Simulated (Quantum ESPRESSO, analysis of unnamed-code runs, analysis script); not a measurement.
Records of electronic-structure calculations.

### V_O in SnO2 (P4_2/mnm): levels and formation energies (Quantum ESPRESSO)

The cell holds 53 atoms: 18 Sn and 35 O. Cell: a = 10.672 Å, b = 6.749 Å, c = 9.642 Å, α = 90.0°, β = 90.0°, γ = 108.4°. It derives from SnO2 (space group P4_2/mnm). Nearest the centre at fractional (0.667, 0.527, 0.500): Sn24 at 2.14 Å, Sn41 at 2.15 Å, Sn21 at 2.18 Å, O27 at 2.53 Å, O31 at 2.86 Å, O49 at 2.86 Å, O35 at 2.86 Å, O53 at 2.87 Å. The cell carries charge +1.

| Property | Result |
| --- | --- |
| method | Quantum ESPRESSO plane-wave DFT, PBEsol, GBRV 1.5 PBEsol potentials; relaxation of all atoms of a defect supercell at fixed charge in a uniform background (and 2 further levels or steps) |
| program | Quantum ESPRESSO 7.5 and analysis script |
| settings of one run | k points one point (1/4, 1/4, 1/4), cutoff 544.228 eV, 235 bands, potential files Sn: sn_pbesol_v1.4.uspp.F.UPF, O: o_pbesol_v1.2.uspp.F.UPF, valence Sn: 14.0, O: 6.0 e, potential kinds Sn: us, O: us, pp set GBRV 1.5 PBEsol, ecut scale 0.9, cell from relaxed with Quantum ESPRESSO at this level in an earlier run |
| cost | 3 runs, 32 min in all on 4 MPI ranks of Arm Neoverse V1, shared host (the runs of this entry) |
| notes | The cell carries charge +1 in a uniform background. The program’s warnings: SCF correction compared to forces is large and the system is metallic, specify occupations. Of the steps between neighbouring charges, (+2/+1) (1.03 eV) and (+1/0) (1.12 eV) lie outside the gap. Where such a step puts a carrier into a host band, it costs more at these k-points than at the band edge (no band-filling term is applied), and its value means little; where the carrier stays bound, the too small gap or a large relaxation puts the step outside. Keep in mind: one k-point off the zone centre stands for the whole zone; periodic copies of the defect are only 6.7 Å apart; the host was not tested for a distortion of lower energy; PBEsol makes the gap too small and tends to spread out bound carriers; spin–orbit coupling, which can matter with heavy atoms, is left out. |
| gap of the host | 0.90 eV |
| formation energy at charge plus 2, Fermi level at the valence top, the exchanged atoms from their elements | 2.02 eV |

With Quantum ESPRESSO, V_O has no stable level inside the gap between charges 0 and +2 (the lowest state changes at (+2/+1) 1.03 and (+1/0) 1.12 eV), in a gap of 0.90 eV. The largest correction, 0.442 eV at charge +2, is 0.715 eV from the point charge and -0.273 eV from the shift.

[Hosts, paths, dates, database ids (printed as entryN), source tags and the programs' standing remarks are cut or masked in the printed files.]
